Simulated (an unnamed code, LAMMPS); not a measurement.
**What do other settings change for liquid mixture of hexane and H2O at 300 K (232 atoms)?**

Density of this cell: 0.676 g/cm³. The cell holds 232 atoms: 66 C, 162 H and 4 O. Its edges and angles: a = 13.582 Å, b = 13.582 Å, c = 13.582 Å, α = 90.0°, β = 90.0°, γ = 90.0°. 11 hexane, 4 H2O placed at random, at 0.676 g/cm³; overlaps pushed apart, then 10 ps at 450 K with MMFF94 bonds, angles, torsions, charges and radii (Halgren, J. Comput. Chem. 17, 490 (1996)) in harmonic and 12-6 forms; SPC/E water (Berendsen, Grigera and Straatsma, J. Phys. Chem. 91, 6269 (1987)). Snapshot after 20 ps at 300 K and fixed volume.

Geometry: as in the input.

Reference run: Kohn-Sham DFT, PBE+D4, PAW (set soft_2), plane waves (unnamed code), cutoff 420 eV, Γ point, fixed occupations.

| Item | Value |
| --- | --- |
| r.m.s. force component | 0.8918 eV/Å |
| pressure | 2.049 GPa |
| gap (highest filled to lowest empty level) | 5.197 eV |
| SCF cycles | 9 |
| time | 18 s on 8 threads of Intel Xeon Platinum 8488C (Sapphire Rapids), shared host |

Variants, in no order:
A. k-mesh 2×2×2
B. cutoff 300 eV
C. functional r2SCAN+D4 (500 eV)
D. cutoff 600 eV

Q: Order the variants from the smallest to the largest r.m.s. change of the forces.

A, D, B, C.

```tsv
variant	Δ force, r.m.s. (meV/Å)	share of r.m.s. force (%)
A. k-mesh 2×2×2	0.417	0.0468
D. cutoff 600 eV	5.68	0.637
B. cutoff 300 eV	59.4	6.66
C. functional r2SCAN+D4 (500 eV)	133	14.9
```

[Logs are printed without paths, hosts, clocks, repeated set-up lines and the standing remarks that a program may print on its own settings, such as how far it seeks lower states.]

[Hosts, paths, dates, database ids (printed as entryN), source tags and the programs' standing remarks are cut or masked in the printed files.]

[The MMFF94 radii named for the starting cell were scaled by 0.96; in molecules described by MMFF94, hydrogen bound to N, O or S took a small fixed 12-6 site in their place.]
